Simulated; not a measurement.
# Angle-resolved view of the (100) face of hcp Mg (8-atom slab), part 2 of 3

Wanted: the bands by layer, the work function or ionisation potential, and valence spectra of the (100) face of hcp Mg (8-atom slab).

DFT, PBE, plane-wave PAW, default files, scalar-relativistic.

So far, work function, upper face (eV): step 3 (relaxing the atoms) 3.56.

**4. Bands by layer**

The main run: bands along the zone's path, each state's share in the top and middle regions, the DOS and the planar potential.

input.yaml reads:

```yaml
crystal:
  lattice:
    - [3.2093, 0.0, 0.0]
    - [0.0, 5.2103, 0.0]
    - [0.0, 0.0, 23.2644510946]
  atoms:
    - { symbol: Mg, position: [1.0, 0.25, 0.6948361385] }
    - { symbol: Mg, position: [0.5, 0.75, 0.6613315637] }
    - { symbol: Mg, position: [0.5, 0.25, 0.5777217213] }
    - { symbol: Mg, position: [0.0, 0.75, 0.53982235] }
    - { symbol: Mg, position: [0.0, 0.25, 0.46017765] }
    - { symbol: Mg, position: [0.5, 0.75, 0.4222782787] }
    - { symbol: Mg, position: [0.5, 0.25, 0.3386684363] }
    - { symbol: Mg, position: [1.0, 0.75, 0.3051638615] }
kpoints:
  mp_grid: { grid: [12, 8, 1] }
scf:
  occupations: { method: fermi_dirac, width: 0.05 }
  n_extra_bands: 12
hamiltonian:
  xc: pbe
  pseudopotentials: { kind: paw }
output:
  forces: true
  write_potential: true
  volumetric_format: []
  efg: { contact_densities: true }
  dos:
    projected: true
    de: 0.05
    e_range: [-30, 12]
    method: { smearing: { sigma: 0.15, scheme: gaussian } }
  eigenstates:
    kpoints:
      - [0.5, 0.0, 0.0]
      - [0.46428571, 0.0, 0.0]
      - [0.42857143, 0.0, 0.0]
      - [0.39285714, 0.0, 0.0]
      - [0.35714286, 0.0, 0.0]
      - [0.32142857, 0.0, 0.0]
      # [... 40 more points ...]
      - [0.5, 0.1, 0.0]
      - [0.5, 0.05, 0.0]
    e_range: [-8.0, 4.0]
    unfold:
      supercell_matrix: [[1, 0, 0], [0, 1, 0], [0, 0, 1]]
      layers:
        axis: 3
        edges: [0.133228, 0.380473, 0.42469, 0.57531, 0.619526, 0.866772]
```

Started as:

```bash
$ dft run input.yaml --threads 4 --pin off --max-ram 8192MiB --backend cpu --events-out ev --progress --plain --runs-dir out
```

Numbers of over 12 decimals in the logs are rounded to 6 here.

Log:

```text
[...]
Crystal: 8 atoms, lattice volume = 389.015 Å³
Basis set: ecut = 420 eV, 7639 PW (Γ), exchange–correlation on 48×72×320 points (8 copies of the dense FFT grid, shifted against one another)
Bands: 52, of which v1, the nominal top of the filled ones, is band 40 counted from 1 (39 counted from 0)
Symmetry: 8 space group operations
[...]
k-points: 35 of 96
[...]
SCF iter   1: F=—  HF=-15389.140794 eV  |F-HF|=—  |Δ(HF+E_count)|=         —  Δρ=7.18e-4  dr2=1.08e-2  ethr=1.77e-3  ⟨swp⟩=13.2  Hψ=9555  notcnv=0  defer=29
[...]
SCF iter   6: F=-15389.142733 eV  HF=-15389.142733 eV  |F-HF|=3.98e-10  |Δ(HF+E_count)|=   1.03e-8  Δρ=6.20e-7  dr2=1.33e-9  ethr=4.41e-11  ⟨swp⟩=21.3  Hψ=12252  notcnv=0
SCF 1 converged in 6 iterations: F = -15389.142733 eV  dr2 = 1.33e-9
[...]
SCF converged after 6 iterations
Free energy (F): -15389.142733 eV
[...]
Internal energy: -15389.115404 eV  (E = F + TS)
E sigma→0 (E₀):  -15389.129069 eV
Entropy (-TS):   -0.027329 eV (-3.416 meV/atom)
Fermi energy:    0.853718 eV
[...]
--- Forces (eV/Å), atoms counted from 1 ---
  atom   1  Mg     0.00000000     0.00000000    -0.02732585
  atom   2  Mg     0.00000000     0.00000000     0.00190044
  atom   3  Mg     0.00000000     0.00000000    -0.06058764
  atom   4  Mg     0.00000000     0.00000000     0.14196153
  atom   5  Mg     0.00000000     0.00000000    -0.14196153
  atom   6  Mg     0.00000000     0.00000000     0.06058764
  atom   7  Mg     0.00000000     0.00000000    -0.00190044
  atom   8  Mg     0.00000000     0.00000000     0.02732585
  max |Σ_I F_I| component: 1.04e-17 eV/Å
[...]
atom   1  Mg V_zz =    +1.784105   η = 0.3480   by run symmetry: allowed
            electrostatic potential = -1093.644976 V   contact ρ = 7801.944142 e/Å³
  atom   2  Mg V_zz =    +0.754394   η = 0.0380   by run symmetry: allowed
            electrostatic potential = -1093.855062 V   contact ρ = 7800.997221 e/Å³
  atom   3  Mg V_zz =    -0.394041   η = 0.8970   by run symmetry: allowed
            electrostatic potential = -1093.950122 V   contact ρ = 7801.040292 e/Å³
  atom   4  Mg V_zz =    -0.264520   η = 0.1991   by run symmetry: allowed
            electrostatic potential = -1093.992656 V   contact ρ = 7800.844488 e/Å³
  atom   5  Mg V_zz =    -0.264520   η = 0.1991   by run symmetry: allowed
            electrostatic potential = -1093.992656 V   contact ρ = 7800.844488 e/Å³
  atom   6  Mg V_zz =    -0.394041   η = 0.8970   by run symmetry: allowed
            electrostatic potential = -1093.950122 V   contact ρ = 7801.040292 e/Å³
  atom   7  Mg V_zz =    +0.754394   η = 0.0380   by run symmetry: allowed
            electrostatic potential = -1093.855062 V   contact ρ = 7800.997221 e/Å³
  atom   8  Mg V_zz =    +1.784105   η = 0.3480   by run symmetry: allowed
            electrostatic potential = -1093.644976 V   contact ρ = 7801.944142 e/Å³
--- Band table (eV; the first three rows and the last of 35) ---
  k-point 0: bands = [... 36 lower, -0.5997, -0.5935, -0.1464, 0.0639, 0.6349, 1.0945, 1.1934, 1.8057, ... 8 higher]
  k-point 1: bands = [... 36 lower, -1.6283, -0.9495, -0.4770, 0.1790, 1.0356, 1.2743, 1.6110, 1.8163, ... 8 higher]
  k-point 2: bands = [... 36 lower, -2.0290, -1.9941, -0.8467, -0.2567, 0.6657, 1.4003, 2.5326, 2.6808, ... 8 higher]
  k-point 34: bands = [... 36 lower, -0.3270, -0.3270, -0.1313, -0.1313, 1.0388, 1.0388, 1.0410, 1.0410, ... 8 higher]
```

The job ended after 15 s (4 threads of Intel Xeon at 2.60GHz (Ice Lake), shared host; peak memory 1.2 GiB; 58 s of CPU time).

Numbers from this step:

```
free energy                                    : -15389.1427 eV
energy at zero smearing                        : -15389.1291 eV
smearing term TS                               : 0.02733 eV
Fermi energy                                   : 0.8537 eV
share of occupied states in no projected shell : 0.26 of the occupied states in the window
DOS at the Fermi level                         : 3.560 states/eV/cell
work function, upper face                      : 3.552 eV
work function, lower face                      : 3.552 eV
```

A(k,E), total over k along the path and E. Zero: Fermi level.

Ten even steps from '_' (0.0 eV⁻¹) to '@' (5.6 eV⁻¹), each cell a mean:
```
@@%%==++##----::::..::----..________..==--..**::==@@----++@@
@@**##--::++==::..::++++--::::..--++====--==++--++::++@@%%@@
**----==::--::==++--::==--::--==--..__::++##..##==::++--**##
..++--==%%==--::::==--::....__________..%%==**::==**--**++__
..==%%**==++==::::::++::::..________..==::%%**::==++@@++..__
--..++##==--==++**++==--..::..__..====____::==%%++++--==++++
..--::**++++--------::....__--++==..____--++----==--==::....
..----..==++++++==--::__----..________==::..##==++@@++..____
--::--____::++**++==--==::::..____::++::__--++@@%%----==++++
::::..::______..--==::....__--++++==..__::--==@@**++::......
----__..::________..::..::::::..______------++--++====++++==
--::..____::..______::----::______..==--::====____--++==----
==::....____..::::::--==--..::::==++::..====__________--==++
..........____________..::------::..::++==::________________
__..::....::____________--==::..::======::__________________
____::::..__::::::::::::..::==++==--++::____________________
______::::..____....____..::====++==..______________________
______..::::::..__....::::..::....__________________________
__________::....::::::..::..________________________________
____________::::::::::::____________________________________
____________________________________________________________
____________________________________________________________
```
Columns: k along the path (Å⁻¹) from 0 to 3.16 (not evenly spaced); rows upwards: E (eV) from -7.7 to 2.86.

A(k,E), top over k along the path and E. Zero: Fermi level.

Values in eV⁻¹, 12 rows by 16 columns, each cell a mean:
```
1.24 0.83 0.80 0.54 0.34 0.62 0.63 0.30 0.18 0.54 0.60 0.64 0.65 1.01 1.02 1.16
0.59 0.68 0.75 0.55 0.63 0.51 0.40 0.43 0.55 0.18 0.45 1.04 0.86 0.70 0.67 0.76
0.39 1.01 0.92 0.86 0.78 0.72 0.41 0.18 0.07 0.29 0.53 0.77 0.65 0.81 0.86 0.30
0.40 0.50 0.65 0.63 0.64 0.42 0.27 0.44 0.62 0.40 0.23 0.52 0.82 0.77 0.39 0.33
0.49 0.33 0.25 0.60 0.73 0.57 0.46 0.31 0.11 0.40 0.41 0.50 1.21 0.85 0.67 0.64
0.54 0.16 0.19 0.07 0.15 0.33 0.33 0.40 0.52 0.23 0.40 0.58 0.55 0.66 0.63 0.55
0.37 0.27 0.14 0.27 0.24 0.34 0.52 0.33 0.27 0.59 0.51 0.49 0.07 0.14 0.30 0.41
0.15 0.28 0.29 0.06 0.08 0.07 0.25 0.55 0.49 0.46 0.57 0.14 0.02 0.02 0.03 0.04
0.02 0.23 0.25 0.33 0.33 0.33 0.33 0.50 0.65 0.50 0.16 0.02 0.01 0.01 0.01 0.01
0.01 0.05 0.24 0.32 0.27 0.29 0.33 0.26 0.23 0.07 0.02 0.01 0.01 0.01 0.01 0.01
0.00 0.01 0.04 0.15 0.21 0.18 0.13 0.03 0.02 0.01 0.01 0.00 0.00 0.00 0.00 0.00
0.00 0.00 0.01 0.01 0.02 0.02 0.01 0.01 0.01 0.01 0.00 0.00 0.00 0.00 0.00 0.00
```
Columns: k along the path (Å⁻¹) from 0 to 3.16 (not evenly spaced); rows upwards: E (eV) from -7.7 to 2.86.

A(k,E), middle over k along the path and E. Zero: Fermi level.

Ten even steps from '0' (0.00 eV⁻¹) to '9' (2.47 eV⁻¹), each cell a mean:
```
653342111011110000121031141247
644213210122211113331222312435
511312122112212210022414213146
131252211212000000006141242340
146323211131100000022542345410
214631233332010001100126421443
121643111220001210002522325200
122135432310110000021062284100
212002455212110001310244622333
121100012311002332002229521000
130010000120111000022133641111
211001100021220000320140046421
401100111123112233102400001356
110110000001112210014200000000
021011000000331001142000000000
002000111112122212520000000000
000200000000013565100000000000
000120000000013210000000000000
000013100001220000000000000000
000000233332000000000000000000
000000000000000000000000000000
000000000000000000000000000000
```
Columns: k along the path (Å⁻¹) from 0 to 3.16 (not evenly spaced); rows upwards: E (eV) from -7.7 to 2.86.

Peaks of A(k,E) at the labelled points: for each region the eleven nearest the zero at most, each over 6 % of that point's highest, and the highest may be left out; weight and spread sum the levels within three half widths or 0.3 eV, so near peaks share levels. Peaks of the spectral function, the first 40 of 88 rows:

| point | weight on | E (eV) | A (1/eV) | weight near the peak | rms spread of levels (eV) |
| --- | --- | --- | --- | --- | --- |
| X | total | -3.06 | 6.503 | 2 | 0.005 |
| X | total | -2.36 | 5.578 | 2 | 0.043 |
| X | total | -1.34 | 4.121 | 2 | 0.089 |
| X | total | -1.18 | 4.109 | 2 | 0.089 |
| X | total | 0.16 | 4.199 | 2 | 0.083 |
| X | total | 0.3 | 4.193 | 2 | 0.083 |
| X | total | 1.92 | 10.76 | 4 | 0.059 |
| X | total | 2.68 | 7.85 | 4 | 0.116 |
| X | top | -3.06 | 0.81 | 0.24 | 0.005 |
| X | top | -2.36 | 1.697 | 0.616 | 0.043 |
| X | top | -1.34 | 1.33 | 0.653 | 0.089 |
| X | top | -1.18 | 1.338 | 0.653 | 0.089 |
| X | top | 0.16 | 1.053 | 0.508 | 0.083 |
| X | top | 0.3 | 1.08 | 0.508 | 0.083 |
| X | top | 1.94 | 2.131 | 0.836 | 0.062 |
| X | top | 2.46 | 1.667 | 0.975 | 0.126 |
| X | top | 2.7 | 1.799 | 0.975 | 0.126 |
| X | middle | -3.06 | 3.406 | 1.066 | 0.005 |
| X | middle | -2.34 | 0.751 | 0.245 | 0.043 |
| X | middle | -1.34 | 1.334 | 0.644 | 0.089 |
| X | middle | -1.18 | 1.303 | 0.644 | 0.089 |
| X | middle | 0.16 | 1.301 | 0.623 | 0.083 |
| X | middle | 0.3 | 1.314 | 0.623 | 0.083 |
| X | middle | 1.9 | 4.246 | 1.455 | 0.047 |
| X | middle | 2.66 | 2.838 | 1.192 | 0.089 |
| Γ | total | -3.2 | 3.248 | 1 | 0 |
| Γ | total | -1.44 | 6.599 | 2 | 0.003 |
| Γ | total | -1 | 4.194 | 2 | 0.105 |
| Γ | total | -0.8 | 4.115 | 2 | 0.105 |
| Γ | total | -0.22 | 3.669 | 1 | 0 |
| Γ | total | 0.28 | 5.414 | 2 | 0.049 |
| Γ | total | 0.96 | 3.478 | 1 | 0 |
| Γ | total | 1.76 | 4.733 | 2 | 0.063 |
| Γ | total | 1.8 | 4.728 | 2 | 0.063 |
| Γ | total | 2.8 | 3.446 | 1 | 0 |
| Γ | top | -5.92 | 1.009 | 0.311 | 0 |
| Γ | top | -4.78 | 1.052 | 0.327 | 0 |
| Γ | top | -3.2 | 0.858 | 0.265 | 0 |
| Γ | top | -1.46 | 1.395 | 0.422 | 0.003 |
| Γ | top | -0.8 | 1.153 | 0.426 | 0.092 |

The DOS has structure finer than the step of the table below, so its rows give means over 0.25 eV, whole bins alone (the curve runs from -8.47 to 2.83 eV). Peaks (eV: height): total -4.275: 2.61, -2.775: 3.46, -0.975: 4.46, -0.175: 4.22, 0.825: 5.12, 1.925: 5.88, 2.725: 5.53; Mg 3s -5.475: 1.50, -4.275: 2.52, -3.575: 2.35, -2.775: 3.08, -2.075: 2.45, -0.975: 2.29, 0.825: 1.69; Mg 3p* 0.825: 3.42, 1.925: 5.05, 2.725: 4.93.

* holds the states left over by the projection beside any projected weight of its own. Table of DOS by E, zero at the Fermi level; means over each step; values in states/eV/cell:

| E (eV) | total | Mg 3s | Mg 3p* |
| --- | --- | --- | --- |
| -7.25 | 0 | 4.1e-6 | 0 |
| -7.00 | 0.00298 | 0.00297 | 8.5e-6 |
| -6.75 | 0.171 | 0.171 | 5.1e-4 |
| -6.50 | 0.566 | 0.565 | 0.00180 |
| -6.25 | 0.751 | 0.748 | 0.00294 |
| -6.00 | 0.815 | 0.810 | 0.00543 |
| -5.75 | 1.41 | 1.39 | 0.0129 |
| -5.50 | 1.43 | 1.41 | 0.0163 |
| -5.25 | 1.29 | 1.27 | 0.0184 |
| -5.00 | 1.70 | 1.67 | 0.0293 |
| -4.75 | 1.69 | 1.65 | 0.0399 |
| -4.50 | 1.98 | 1.91 | 0.0611 |
| -4.25 | 2.49 | 2.40 | 0.0907 |
| -4.00 | 1.96 | 1.87 | 0.0878 |
| -3.75 | 2.04 | 1.92 | 0.119 |
| -3.50 | 2.32 | 2.15 | 0.164 |
| -3.25 | 2.32 | 2.13 | 0.192 |
| -3.00 | 2.91 | 2.64 | 0.273 |
| -2.75 | 3.14 | 2.78 | 0.361 |
| -2.50 | 2.50 | 2.12 | 0.386 |
| -2.25 | 2.92 | 2.38 | 0.536 |
| -2.00 | 3.04 | 2.37 | 0.672 |
| -1.75 | 3.01 | 2.17 | 0.835 |
| -1.50 | 3.05 | 1.98 | 1.07 |
| -1.25 | 3.67 | 2.03 | 1.64 |
| -1.00 | 4.21 | 2.15 | 2.06 |
| -0.75 | 3.58 | 1.55 | 2.03 |
| -0.50 | 3.24 | 1.12 | 2.13 |
| -0.25 | 3.90 | 1.35 | 2.55 |
| 0.00 | 3.75 | 1.21 | 2.55 |
| 0.25 | 3.74 | 1.05 | 2.69 |
| 0.50 | 3.60 | 1.01 | 2.59 |
| 0.75 | 4.84 | 1.55 | 3.29 |
| 1.00 | 4.52 | 1.30 | 3.22 |
| 1.25 | 3.95 | 0.936 | 3.01 |
| 1.50 | 3.49 | 0.654 | 2.83 |
| 1.75 | 5.16 | 0.773 | 4.39 |
| 2.00 | 5.42 | 0.760 | 4.66 |
| 2.25 | 4.77 | 0.595 | 4.18 |
| 2.50 | 4.58 | 0.544 | 4.03 |

Sums over each group's atoms; a table of it gives point samples, which can step over narrow peaks. The DOS of the group by E, zero at the Fermi level; values in states/eV:

| E (eV) | other layers: Mg 3s | middle: Mg 3s | layer 1: Mg 3s | layer 3: Mg 3s | layer 2: Mg 3s |
| --- | --- | --- | --- | --- | --- |
| -8.43 | 0 | 0 | 0 | 0 | 0 |
| -7.83 | 0 | 0 | 0 | 0 | 0 |
| -7.22 | 0 | 0 | 0 | 0 | 0 |
| -6.83 | 0.0136 | 0.0194 | 0.00171 | 0.00867 | 0.00326 |
| -6.22 | 0.236 | 0.333 | 0.0306 | 0.149 | 0.0556 |
| -5.62 | 0.512 | 0.348 | 0.114 | 0.231 | 0.167 |
| -5.03 | 0.643 | 0.418 | 0.155 | 0.298 | 0.190 |
| -4.42 | 0.778 | 0.631 | 0.276 | 0.211 | 0.291 |
| -4.03 | 0.686 | 0.574 | 0.288 | 0.182 | 0.217 |
| -3.42 | 0.767 | 0.481 | 0.221 | 0.227 | 0.320 |
| -2.83 | 1.18 | 0.632 | 0.412 | 0.418 | 0.354 |
| -2.23 | 0.905 | 0.584 | 0.287 | 0.274 | 0.344 |
| -1.62 | 0.778 | 0.541 | 0.280 | 0.248 | 0.250 |
| -1.23 | 0.803 | 0.382 | 0.276 | 0.230 | 0.296 |
| -0.62 | 0.496 | 0.308 | 0.202 | 0.176 | 0.119 |
| -0.03 | 0.468 | 0.244 | 0.168 | 0.148 | 0.153 |
| 0.57 | 0.427 | 0.290 | 0.153 | 0.135 | 0.139 |
| 1.18 | 0.388 | 0.265 | 0.131 | 0.112 | 0.144 |
| 1.57 | 0.229 | 0.144 | 0.0802 | 0.0789 | 0.0700 |
| 2.17 | 0.239 | 0.147 | 0.103 | 0.0655 | 0.0711 |
| 2.77 | 0.218 | 0.114 | 0.0810 | 0.0596 | 0.0773 |

This run's widths, added to any smearing of the DOS itself: Gaussian 0.2 eV, Lorentzian 0.2 eV plus 0.05 an eV of depth. Intensity against binding energy, zero at the Fermi level; values in % of the maximum within 13 eV:

| binding energy (eV) | 21.2 eV | 60 eV | 1486.7 eV | 5414.7 eV | 8047.8 eV |
| --- | --- | --- | --- | --- | --- |
| -1.0 | 3.10 | 3.19 | 2.73 | 2.65 | 2.64 |
| -0.5 | 6.17 | 6.64 | 5.22 | 5.00 | 4.97 |
| 0.0 | 41.3 | 47.8 | 32.0 | 29.9 | 29.6 |
| 0.5 | 71.2 | 81.2 | 56.4 | 53.0 | 52.5 |
| 1.0 | 94.9 | 99.2 | 82.5 | 79.7 | 79.3 |
| 1.5 | 90.6 | 89.1 | 83.8 | 82.3 | 82.1 |
| 2.0 | 94.8 | 88.3 | 91.8 | 91.1 | 91.0 |
| 2.5 | 92.6 | 84.4 | 91.5 | 91.2 | 91.2 |
| 3.0 | 96.5 | 86.1 | 96.8 | 96.8 | 96.8 |
| 3.5 | 82.0 | 72.1 | 82.8 | 83.1 | 83.1 |
| 4.0 | 75.7 | 65.9 | 77.0 | 77.3 | 77.3 |
| 4.5 | 71.8 | 61.9 | 73.4 | 73.7 | 73.8 |
| 5.0 | 58.6 | 49.4 | 60.3 | 60.7 | 60.8 |
| 5.5 | 48.6 | 40.4 | 50.2 | 50.6 | 50.7 |
| 6.0 | 34.6 | 28.1 | 36.0 | 36.3 | 36.3 |
| 6.5 | 20.2 | 16.0 | 21.0 | 21.2 | 21.3 |
| 7.0 | 7.31 | 5.92 | 7.58 | 7.64 | 7.65 |
| 7.5 | 3.45 | 2.87 | 3.54 | 3.57 | 3.57 |
| 8.0 | 2.19 | 1.85 | 2.24 | 2.25 | 2.25 |

Maxima picked by a test of local sharpness, so broad peaks and shoulders can be missing; peaks within 0.45 eV of a curve's cut are left out. Valence peaks, by row:

| photon energy (eV) | binding energy (eV) | height (% of the maximum within 13 eV) | main shell | its share (%) |
| --- | --- | --- | --- | --- |
| 21.2 | 4.2 | 78.31 | Mg 3s | 98.62 |
| 21.2 | 2.85 | 100 | Mg 3s | 96.38 |
| 21.2 | 2.1 | 95.29 | Mg 3s | 92.86 |
| 21.2 | 1.05 | 96.03 | Mg 3s | 80.1 |
| 21.2 | 0.3 | 70.27 | Mg 3s | 67.88 |
| 60 | 4.2 | 67.86 | Mg 3s | 97.14 |
| 60 | 2.8 | 89.61 | Mg 3s | 92.48 |
| 60 | 2 | 88.38 | Mg 3s | 85.01 |
| 60 | 1.05 | 100 | Mg 3s | 65.76 |
| 60 | 0.3 | 81.22 | Mg 3s | 50.22 |
| 1487 | 4.25 | 79.86 | Mg 3s | 99.68 |
| 1487 | 2.85 | 100 | Mg 3s | 99.12 |
| 1487 | 2.15 | 92.8 | Mg 3s | 98.3 |
| 1487 | 1.1 | 84.21 | Mg 3s | 94.65 |
| 5415 | 4.25 | 80.22 | Mg 3s | 99.91 |
| 5415 | 2.85 | 100 | Mg 3s | 99.75 |
| 5415 | 2.15 | 92.26 | Mg 3s | 99.5 |
| 8048 | 4.25 | 80.27 | Mg 3s | 99.94 |
| 8048 | 2.85 | 100 | Mg 3s | 99.83 |
| 8048 | 2.15 | 92.19 | Mg 3s | 99.66 |

The planar mean, electrostatic potential oscillates, so the rows of the table below give means over windows of 1 Å about each position, cut where the curve ends. Its maxima inside the range that stand out by 2 % of the span (Å: eV): 8.9: 0.0600, 11.6: -0.222, 14.4: 0.0600. Its minima: 7.4: -7.79, 10.6: -6.89, 12.7: -6.89, 15.8: -7.79.

From the Fermi level. The planar mean, electrostatic potential by z; means over each step:

| z (Å) | planar mean, electrostatic potential (eV) |
| --- | --- |
| 0 | 3.55 |
| 1 | 3.55 |
| 2 | 3.55 |
| 3 | 3.55 |
| 4 | 3.53 |
| 5 | 3.30 |
| 6 | 1.55 |
| 7 | -5.62 |
| 8 | -5.51 |
| 9 | -0.975 |
| 10 | -6.34 |
| 11 | -4.05 |
| 12 | -2.35 |
| 13 | -6.76 |
| 14 | -2.19 |
| 15 | -3.63 |
| 16 | -6.98 |
| 17 | 0.168 |
| 18 | 3.11 |
| 19 | 3.50 |
| 20 | 3.55 |
| 21 | 3.55 |
| 22 | 3.55 |
| 23 | 3.55 |

Shapes are the site's partial DOS without matrix elements, which overweights lines from ligand s bands. The intensity, Mg L2,3 by emission energy less the core level's binding energy, zero at the Fermi level; read off at these points:

emission energy less the core level's binding energy (eV), intensity, Mg L2,3 (% of the unpolarised maximum) and a bar:
```
    -8.00        1.3 
    -7.50        2.6 #
    -7.00        7.8 ##
    -6.50       20.9 ######
    -6.00       37.6 ###########
    -5.50       51.9 ###############
    -5.00       63.4 ###################
    -4.50       76.1 #######################
    -4.00       81.9 #########################
    -3.50       87.4 ##########################
    -3.00       98.3 #############################
    -2.78      100.0 ##############################
    -2.50       98.3 #############################
    -2.00       93.8 ############################
    -1.50       87.3 ##########################
    -1.00       77.9 #######################
    -0.50       56.8 #################
     0.00       28.8 ########
     0.50        5.1 #
     1.00        0.9
```

Sums over each group's atoms; left-over states aren't shared out by site. Site centres, by row:

| group | element | shell | occupied states | centre of occupied part (eV) | centre up to the window's top (eV) |
| --- | --- | --- | --- | --- | --- |
| layer 1 | Mg | 3s | 1.473 | -2.828 | -1.993 |
| layer 2 | Mg | 3s | 1.458 | -3.032 | -2.23 |
| layer 3 | Mg | 3s | 1.505 | -3.206 | -2.505 |
| middle | Mg | 3s | 2.966 | -3.214 | -2.482 |
| other layers | Mg | 3s | 4.436 | -3.023 | -2.24 |

(Continued in part 3 of 3.)

[Logs are printed without paths, hosts, clocks, repeated set-up lines and the standing remarks that a program may print on its own settings, such as how far it seeks lower states.]

[Hosts, paths, dates, database ids (printed as entryN), source tags and the programs' standing remarks are cut or masked in the printed files.]

[Maps of the electrostatic potential energy from the program leave out the sawtooth potential of an applied field or a dipole correction, so their vacuum need not be flat; work functions include it.]
